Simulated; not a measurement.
# Angle-resolved view of the (100) face of rock-salt HfN (20-atom slab), part 2 of 3

How far below the vacuum do the levels of the (100) face of rock-salt HfN (20-atom slab) lie, and where along the normal do they sit? Spin–orbit coupling is left out of the bands unless a step names it.

DFT, PBEsol, plane-wave PAW, scalar-relativistic; PAW set soft_1.

So far, work function, upper face (eV): step 2 (relaxation) 2.35.

## 3. Bands by layer

The main run: bands along the zone's path, each state's share in the top and middle regions, the DOS and the planar potential.

The input, input.yaml:

```yaml
crystal:
  lattice:
    - [3.1904657967, 0.0, 0.0]
    - [-3.1904657967, 3.1904657967, 0.0]
    - [0.0, 0.0, 33.304]
  atoms:
    - { symbol: Hf, position: [1.0, 1.0, 0.8009782168] }
    - { symbol: "N", position: [1.0, 0.5, 0.8065471253] }
    - { symbol: Hf, position: [1.0, 0.5, 0.7365396664] }
    - { symbol: "N", position: [1.0, 1.0, 0.7368193689] }
    - { symbol: Hf, position: [1.0, 1.0, 0.6693172592] }
    - { symbol: "N", position: [1.0, 0.5, 0.6688909249] }
    - { symbol: Hf, position: [1.0, 0.5, 0.601609416] }
    - { symbol: "N", position: [1.0, 1.0, 0.601609416] }
    - { symbol: Hf, position: [1.0, 1.0, 0.533869805] }
    - { symbol: "N", position: [1.0, 0.5, 0.533869805] }
    - { symbol: Hf, position: [1.0, 0.5, 0.466130195] }
    - { symbol: "N", position: [1.0, 1.0, 0.466130195] }
    - { symbol: Hf, position: [1.0, 1.0, 0.398390584] }
    - { symbol: "N", position: [1.0, 0.5, 0.398390584] }
    - { symbol: Hf, position: [1.0, 0.5, 0.3306827408] }
    - { symbol: "N", position: [1.0, 1.0, 0.3311090751] }
    - { symbol: Hf, position: [1.0, 1.0, 0.2634603336] }
    - { symbol: "N", position: [1.0, 0.5, 0.2631806311] }
    - { symbol: Hf, position: [1.0, 0.5, 0.1990217832] }
    - { symbol: "N", position: [1.0, 1.0, 0.1934528747] }
kpoints:
  mp_grid: { grid: [12, 12, 1] }
scf:
  occupations: { method: fermi_dirac, width: 0.02 }
  n_extra_bands: 16
hamiltonian:
  xc: pbesol
  pseudopotentials: { kind: paw, paw: { folder: soft_1 }, xc_functional: pbe }
output:
  forces: true
  write_potential: true
  volumetric_format: []
  dos:
    projected:
      site_lists:
        layer_1: [0, 1]
        layer_2: [2, 3]
        layer_3: [5, 4]
        middle: [8, 9, 10, 11]
        other_layers: [6, 7, 12, 13, 14, 15, 16, 17, 18, 19]
    de: 0.05
    e_range: [-30, 12]
    method: { smearing: { sigma: 0.12, scheme: gaussian } }
  eigenstates:
    kpoints:
      - [0.5, 0.0, 0.0]
      - [0.45, 0.0, 0.0]
      - [0.4, 0.0, 0.0]
      - [0.35, 0.0, 0.0]
      - [0.3, 0.0, 0.0]
      - [0.25, 0.0, 0.0]
      # [... 22 more points ...]
      - [0.07142857, 0.07142857, 0.0]
      - [0.03571429, 0.03571429, 0.0]
    e_range: [-8.0, 6.0]
    unfold:
      supercell_matrix: [[1, 0, 0], [0, 1, 0], [0, 0, 1]]
      layers:
        axis: 3
        edges: [0.078247, 0.297284, 0.39638, 0.60362, 0.702927, 0.926651]
```

Run with:

```bash
> dft run input.yaml --threads 4 --pin off --max-ram 11264MiB --backend cpu --events-out ev --progress --plain --runs-dir out
```

Numbers of over 12 decimals in the logs are rounded to 6 here.

The log of the run:

```text
[...]
Crystal: 20 atoms, lattice volume = 339.004 Å³
Basis set: ecut = 420 eV, 6655 PW (Γ), exchange–correlation on 48×64×450 points (8 copies of the dense FFT grid, shifted against one another)
Bands: 171, of which v1, the nominal top of the filled ones, is band 155 counted from 1 (154 counted from 0)
Symmetry: 16 space group operations
[...]
k-points: 28 of 144
[...]
SCF iter   1: F=—  HF=-159827.169854 eV  |F-HF|=—  |Δ(HF+E_count)|=         —  Δρ=1.21e-1  dr2=7.54e1  ethr=3.10e-3  ⟨swp⟩=7.6  Hψ=18093  notcnv=0  defer=67
[...]
SCF iter  14: F=-159808.074177 eV  HF=-159808.074177 eV  |F-HF|=1.72e-8  |Δ(HF+E_count)|=   2.98e-8  Δρ=1.78e-6  dr2=1.92e-8  ethr=3.23e-11  ⟨swp⟩=31.2  Hψ=75632  notcnv=0
SCF 1 converged in 14 iterations: F = -159808.074177 eV  dr2 = 1.92e-8
[...]
NSCF: frozen V_eff on 30 k-points
[...]
SCF converged after 14 iterations
Free energy (F): -159808.074177 eV
[...]
Internal energy: -159808.065460 eV  (E = F + TS)
E sigma→0 (E₀):  -159808.069818 eV
Entropy (-TS):   -0.008717 eV (-0.436 meV/atom)
Fermi energy:    14.224486 eV
[...]
--- Forces (eV/Å), atoms counted from 1 ---
  atom   1  Hf    -0.00000000    -0.00000000    -0.06418705
  atom   2  N      0.00000000     0.00000000    -0.00387535
  atom   3  Hf    -0.00000000    -0.00000000    -0.08121993
  atom   4  N     -0.00000000    -0.00000000     0.07314377
  atom   5  Hf     0.00000000    -0.00000000     0.10302894
  atom   6  N     -0.00000000    -0.00000000    -0.03917755
  atom   7  Hf     0.00000000    -0.00000000    -0.27175321
  atom   8  N      0.00000000    -0.00000000     0.17107576
  atom   9  Hf     0.00000000    -0.00000000     0.11176266
  atom  10  N      0.00000000     0.00000000    -0.07933730
  atom  11  Hf     0.00000000    -0.00000000    -0.11176266
  atom  12  N      0.00000000     0.00000000     0.07933730
  atom  13  Hf     0.00000000    -0.00000000     0.27175321
  atom  14  N      0.00000000    -0.00000000    -0.17107576
  atom  15  Hf     0.00000000    -0.00000000    -0.10302894
  atom  16  N     -0.00000000    -0.00000000     0.03917755
  atom  17  Hf    -0.00000000    -0.00000000     0.08121993
  atom  18  N     -0.00000000    -0.00000000    -0.07314377
  atom  19  Hf    -0.00000000    -0.00000000     0.06418705
  atom  20  N      0.00000000     0.00000000     0.00387535
  max |Σ_I F_I| component: 7.37e-18 eV/Å
--- Band table (eV; the first three rows and the last of 28) ---
  k-point 0: bands = [... 151 lower, 11.5868, 11.5868, 11.5953, 11.5953, 12.0899, 12.6510, 13.1672, 13.5604, ... 12 higher]
  k-point 1: bands = [... 151 lower, 11.3857, 11.5509, 11.8044, 12.1473, 12.5819, 13.0722, 13.5344, 13.8712, ... 12 higher]
  k-point 2: bands = [... 151 lower, 12.2746, 12.4432, 12.7058, 13.0381, 13.4320, 13.8307, 14.0351, 14.0845, ... 12 higher]
  k-point 27: bands = [... 151 lower, 11.0160, 11.5123, 11.5123, 12.4742, 12.4742, 13.5732, 13.5732, 14.7073, ... 12 higher]
```

The job ended after 4.2 min (4 threads of AMD EPYC 7571, shared host; peak memory 2.7 GiB; 17 min of CPU time).

This step gave:

```
free energy                                    : -159808.0742 eV
energy at zero smearing                        : -159808.0698 eV
smearing term TS                               : 0.008717 eV
zero of energy                                 : Fermi level
share of occupied states in no projected shell : 0.0025 of the occupied states in the window
DOS at the Fermi level                         : 5.603 states/eV/cell
work function, upper face                      : 2.329 eV
work function, lower face                      : 2.329 eV
```

A(k,E), total over k along the path and E. Zero: Fermi level.

Values in eV⁻¹, 12 rows by 16 columns, each cell a mean:
```
 1.9  2.1  6.1  3.9  2.7  5.0  5.1  3.9  2.9  2.0  2.4  5.5  3.7  2.8  5.5  4.7
 2.1  2.3  3.9  5.5  4.6  6.2  3.7  2.2  3.0  2.3  2.3  4.5  5.4  4.8  6.4  2.8
 1.6  2.4  2.7  4.7  5.5  5.0  0.8  0.5  2.7  2.8  2.7  2.3  5.0  5.5  4.4  0.6
 1.9  2.1  1.7  4.2  3.1  2.9  0.3  0.2  1.6  2.6  2.9  2.4  3.7  3.0  2.5  0.2
 2.5  1.8  1.5  2.8  2.8  2.1  0.2  0.2  1.2  1.5  2.0  1.1  2.9  3.0  1.6  0.2
 3.0  1.8  1.0  2.4  6.4  1.1  0.2  0.2  0.6  1.7  0.6  0.5  2.8  5.9  0.7  0.2
 4.9  2.5  1.7  5.4 11.4  2.4  0.4  0.3  0.7  1.6  0.7  0.9  5.6 10.6  1.6  0.3
 7.5  5.9  5.8  9.3 11.9  7.4  1.3  1.0  3.3  5.5  3.5  4.9 10.2 11.5  5.9  1.1
 9.8  8.5  7.8  9.8  3.8 10.1  5.8  5.0  7.0  8.3  8.5  8.0  8.8  4.6  9.8  5.4
11.6 10.2  9.8  5.1  3.1  7.7 11.9 11.3 11.5 10.3 10.7 10.3  4.9  3.4  8.9 11.6
 2.9  5.1  4.9  3.9  3.6  4.2  5.4  6.0  4.5  5.0  5.1  4.8  3.9  3.7  4.4  5.7
 0.6  3.6  4.8  1.7  0.9  3.1  3.7  3.2  4.8  4.7  5.2  4.7  1.8  1.0  3.5  3.5
```
Columns: k along the path (Å⁻¹) from 0 to 5.56 (not evenly spaced); rows upwards: E (eV) from -7.7 to 1.77.

A(k,E), top over k along the path and E. Zero: Fermi level.

Values in eV⁻¹, 12 rows by 16 columns, each cell a mean:
```
0.38 0.47 1.44 0.89 0.61 1.30 1.02 0.81 0.66 0.43 0.51 1.34 0.90 0.64 1.40 0.92
0.41 0.49 0.92 1.52 1.40 1.43 0.92 0.65 0.64 0.48 0.49 1.00 1.49 1.43 1.40 0.78
0.31 0.51 0.54 1.07 1.15 1.08 0.22 0.12 0.56 0.60 0.57 0.51 1.11 1.15 0.97 0.16
0.38 0.44 0.37 0.81 0.70 0.56 0.07 0.05 0.34 0.50 0.61 0.50 0.73 0.69 0.48 0.06
0.53 0.39 0.30 0.55 0.61 0.41 0.05 0.04 0.24 0.34 0.37 0.20 0.58 0.63 0.31 0.05
0.68 0.38 0.19 0.53 1.79 0.25 0.06 0.05 0.13 0.35 0.12 0.10 0.65 1.66 0.16 0.05
1.43 0.67 0.43 1.34 1.92 0.68 0.10 0.08 0.18 0.41 0.20 0.24 1.36 1.81 0.48 0.09
1.90 1.66 1.61 1.99 2.24 1.77 0.42 0.31 1.10 1.65 1.22 1.45 2.10 2.21 1.54 0.37
1.68 1.61 1.60 1.82 0.92 1.90 1.80 1.69 1.59 1.59 1.75 1.65 1.64 1.03 1.95 1.76
1.88 1.72 1.64 0.89 0.57 1.31 1.72 1.61 1.80 1.74 1.70 1.66 0.89 0.62 1.48 1.66
0.44 0.96 0.94 0.70 0.55 0.82 1.07 1.11 1.00 0.98 1.09 1.00 0.68 0.57 0.89 1.09
0.10 0.57 0.80 0.23 0.13 0.48 0.87 0.87 0.88 0.74 0.92 0.85 0.25 0.14 0.58 0.87
```
Columns: k along the path (Å⁻¹) from 0 to 5.56 (not evenly spaced); rows upwards: E (eV) from -7.7 to 1.77.

A(k,E), middle over k along the path and E. Zero: Fermi level.

Ten even steps from '_' (0.05 eV⁻¹) to '@' (6.02 eV⁻¹), each cell a mean:
```
....__..--::........::::::::::..________..::::........::::::
______..--::........::--..__......____......::........--::__
__........::::....::::--____........____..::::::....::--::__
..____....::::....::--..______....____........::....::::____
____....__::..::::::::________............__::::::::::..____
......____..::::::..::________............__::::::::....____
____..____..::........____________......____::........______
__....____..........________________......____........______
....________........__________________________::......______
__..________........__________________________......________
....__________::::..__________________________..::::________
....________..==++::__________________________..++==________
::....____..::**@@==________________________..--%%##..______
--::::..::::--##**++::__________......____..::==**##==______
----::::::::**==::**--..________::::::....::--**--==**..____
======----==**::..--**::..__..::----====----++++....++==..__
@@%%##****##--....--**++------++**##**********::....==**==--
++++++++++==::::::::==%%##**####**++++**##**==::::::::**%%##
::--::::::::........::--**##**--::::::::::::::........::==##
__..--::::::..::::..::..........::::--::..::::..::::..::....
____::--::::....__....::______::--::::::--::::..__..::::..__
____..::::..________..::......::::::::::::::..________::::..
```
Columns: k along the path (Å⁻¹) from 0 to 5.56 (not evenly spaced); rows upwards: E (eV) from -7.7 to 1.77.

Peaks of A(k,E) at the labelled points: for each region the eleven nearest the zero at most, each over 6 % of that point's highest, and the highest may be left out; weight and spread sum the levels within three half widths or 0.3 eV, so near peaks share levels. Peaks of the spectral function, the first 40 of 85 rows:

```
point  weight on  E (eV)  A (1/eV)  weight near the peak  rms spread of levels (eV)
(½,0)      total    -4.1     8.584                     8                      0.252
(½,0)      total    -3.5     6.384                     8                      0.322
(½,0)      total   -2.72     4.471                     4                      0.248
(½,0)      total   -1.76     3.754                     2                          0
(½,0)      total   -0.66     3.593                     2                          0
(½,0)      total    0.48     3.545                     2                          0
(½,0)      total    1.64     3.545                     2                          0
(½,0)        top   -3.86     1.993                 2.101                       0.28
(½,0)        top   -3.48     1.834                 2.236                      0.301
(½,0)        top   -3.24     1.912                 2.422                      0.379
(½,0)        top   -2.74     1.002                  1.19                      0.233
(½,0)        top   -1.76     0.754                 0.392                          0
(½,0)        top   -0.66     0.705                 0.388                          0
(½,0)        top    0.48     0.681                  0.38                          0
(½,0)        top    1.64      0.69                 0.381                          0
(½,0)     middle   -5.48     7.243                 6.489                      0.288
(½,0)     middle   -4.94     3.221                 5.557                      0.317
(½,0)     middle   -4.06     2.813                 2.611                       0.31
(½,0)     middle   -2.72     1.328                 0.766                      0.163
(½,0)     middle   -1.76     1.236                 0.676                          0
(½,0)     middle   -0.66     1.112                 0.622                          0
(½,0)     middle    0.48     1.052                 0.593                          0
(½,0)     middle    1.64      1.09                 0.622                          0
    Γ      total   -5.74     4.014                     3                      0.235
    Γ      total      -5     3.109                     2                      0.239
    Γ      total   -3.76     21.15                    19                      0.199
    Γ      total   -2.66     10.27                     9                      0.296
    Γ      total   -1.58     2.937                     3                       0.44
    Γ      total   -1.04      3.12                     4                      0.425
    Γ      total   -0.32     5.785                     6                      0.293
    Γ      total    0.14     5.382                     7                      0.352
    Γ      total    0.46     5.099                     6                      0.302
    Γ      total    0.84     4.603                     4                      0.201
    Γ        top   -6.42     0.719                 0.552                      0.192
    Γ        top   -5.76     0.737                  0.44                      0.185
    Γ        top   -4.98     0.796                 0.691                      0.236
    Γ        top    -3.9     3.661                 2.985                      0.206
    Γ        top   -2.64     3.627                 2.557                      0.204
    Γ        top   -1.58     0.632                 0.623                      0.432
    Γ        top   -1.04     0.774                 0.896                      0.388
```

The DOS has structure finer than the step of the table below, so its rows give means over 1 eV, whole bins alone (the curve runs from -19.2 to 1.48 eV). Peaks (eV: height): total -12.5: 451; Hf 4f -12.5: 448; N 2p -5.6: 22.1; Hf 5d -15.7: 3.56, -5.6: 9.47, -0.4: 5.04, 1.2: 6.92; Hf 6s -16.1: 1.36, -12.5: 0.343, -7.1: 1.11, 1.2: 0.718.

* holds the states left over by the projection beside any projected weight of its own. The DOS by E, zero at the Fermi level; means over each step; values in states/eV/cell:

```
E (eV)   total    Hf 4f     N 2p   Hf 5d    Hf 6s   Hf 6p*     N 2s
   -18  0.0104        0        0  3.7e-5  0.00537   7.0e-5  0.00489
   -17    1.35  0.00586  0.00588  0.0583    0.518   0.0367    0.722
   -16    11.8    0.179   0.0270    2.58     1.03    0.392     7.55
   -15    6.49    0.223   0.0171    1.07    0.343    0.216     4.60
   -14   0.386   0.0301  0.00132  0.0298   0.0111   0.0119    0.301
   -13    85.9     85.3    0.315   0.103   0.0617   0.0117   0.0970
   -12    54.1     53.7    0.142  0.0934   0.0459   0.0133    0.162
   -11       0        0        0       0        0        0        0
   -10       0        0        0       0        0        0        0
    -9   0.566  0.00233    0.264   0.213   0.0764  0.00353  0.00640
    -8    4.79   0.0394     2.46    1.57    0.576   0.0648   0.0820
    -7    8.38   0.0740     4.83    2.22    0.927    0.173    0.150
    -6    18.7   0.0938     12.0    5.46    0.387    0.497    0.187
    -5    18.1    0.133     11.8    5.42    0.119    0.485    0.152
    -4    8.81   0.0907     6.19    2.20   0.0538    0.227   0.0489
    -3    1.49   0.0148    0.810   0.625  0.00469   0.0285  0.00535
    -2    2.46   0.0149    0.659    1.73   0.0122   0.0372   0.0103
    -1    3.95   0.0202    0.840    2.94   0.0484   0.0691   0.0278
     0    6.20   0.0244     1.04    4.68    0.224    0.165   0.0703
```

This run's widths, added to any smearing of the DOS itself: Gaussian 0.2 eV, Lorentzian 0.2 eV plus 0.05 an eV of depth. The intensity by binding energy, zero at the Fermi level; values in % of the maximum within 13 eV:

```
binding energy (eV)  21.2 eV  40.8 eV  1486.7 eV  2984.3 eV  5414.7 eV
                 -1     1.18     1.24      0.126      0.157      0.214
                  0     13.9     12.4      0.458      0.946       1.83
                  1     18.6     16.6      0.575       1.19       2.29
                  2     12.9     12.4      0.438      0.809       1.48
                  3     12.7     15.2      0.384      0.605       1.01
                  4     47.9     62.5      0.754       1.32       2.34
                  5     80.1     90.6       1.26       2.42       4.54
                  6     74.9     74.8       1.34       2.51       4.71
                  7     36.1     37.6       1.10       1.73       3.02
                  8     19.5     19.1       1.22       1.62       2.45
                  9     5.06     5.64       1.58       1.69       1.92
                 10     1.73     3.21       2.92       2.96       3.04
                 11    0.982     4.55       7.65       7.68       7.74
                 12        -     19.0       43.8       43.8       43.9
                 13        -     25.1       53.3       53.1       53.1
                 14        -     9.60       8.77       8.90       9.20
                 15        -     19.8       3.86       4.41       5.56
                 16        -     18.6       2.49       3.28       4.95
                 17        -     5.96       1.22       1.47       2.04
                 18        -     2.07      0.719      0.793      0.960
                 19        -     1.10      0.493      0.527      0.602
```

Maxima picked by a test of local sharpness, so broad peaks and shoulders can be missing; peaks within 0.45 eV of a curve's cut are left out. Valence peaks, by row:

```
photon energy (eV)  binding energy (eV)  height (% of the maximum within 13 eV)  main shell  its share (%)
              21.2                 5.55                                     100        N 2p          66.51
              21.2                  2.4                                   12.75       Hf 5d          59.47
              21.2                 0.45                                   28.31       Hf 5d          79.25
              40.8                15.55                                   21.02        N 2s          65.28
              40.8                12.55                                    42.5       Hf 4f          88.97
              40.8                  5.5                                     100        N 2p          75.18
              40.8                  4.6                                   91.83        N 2p          76.68
              40.8                 0.45                                   25.06       Hf 5d          69.94
              1487                12.55                                     100       Hf 4f          99.91
              2984                12.55                                     100       Hf 4f          99.81
              5415                12.55                                     100       Hf 4f          99.61
              5415                  5.6                                   5.868       Hf 5d          85.22
```

The planar mean, electrostatic potential oscillates, so the rows of the table below give means over windows of 2.22 Å about each position, cut where the curve ends. Its maxima inside the range that stand out by 2 % of the span (Å: eV): 7.7: -4.05, 9.9: -3.42, 12.1: -3.33, 14.4: -3.32, 16.7: -3.43, 18.9: -3.32, 21.2: -3.33, 23.4: -3.42, 25.6: -4.05. Its minima: 6.5: -16.9, 8.7: -17.5, 11.0: -17.3, 13.3: -17.4, 15.5: -17.4, 17.8: -17.4, 20.0: -17.4, 22.4: -17.3, 24.6: -17.5, 26.8: -16.9.

From the Fermi level. Planar mean, electrostatic potential against z; means over each step:

z (Å), planar mean, electrostatic potential (eV) and a bar from the least value:
```
     1.11        2.3 ##############################
     3.33        2.3 ##############################
     5.55       -4.9 #############
     7.77      -10.5 
     9.99      -10.3 #
    12.21      -10.2 #
    14.43      -10.2 #
    16.65      -10.2 #
    18.87      -10.2 #
    21.09      -10.2 #
    23.31      -10.3 #
    25.53      -10.5 
    27.75       -5.0 #############
    29.97        2.3 ##############################
    32.19        2.3 ##############################
```

[end of part 2 of 3]

[Logs are printed without paths, hosts, clocks, repeated set-up lines and the standing remarks that a program may print on its own settings, such as how far it seeks lower states.]

[Hosts, paths, dates, database ids (printed as entryN), source tags and the programs' standing remarks are cut or masked in the printed files.]

[Maps of the electrostatic potential energy from the program leave out the sawtooth potential of an applied field or a dipole correction, so their vacuum need not be flat; work functions include it.]
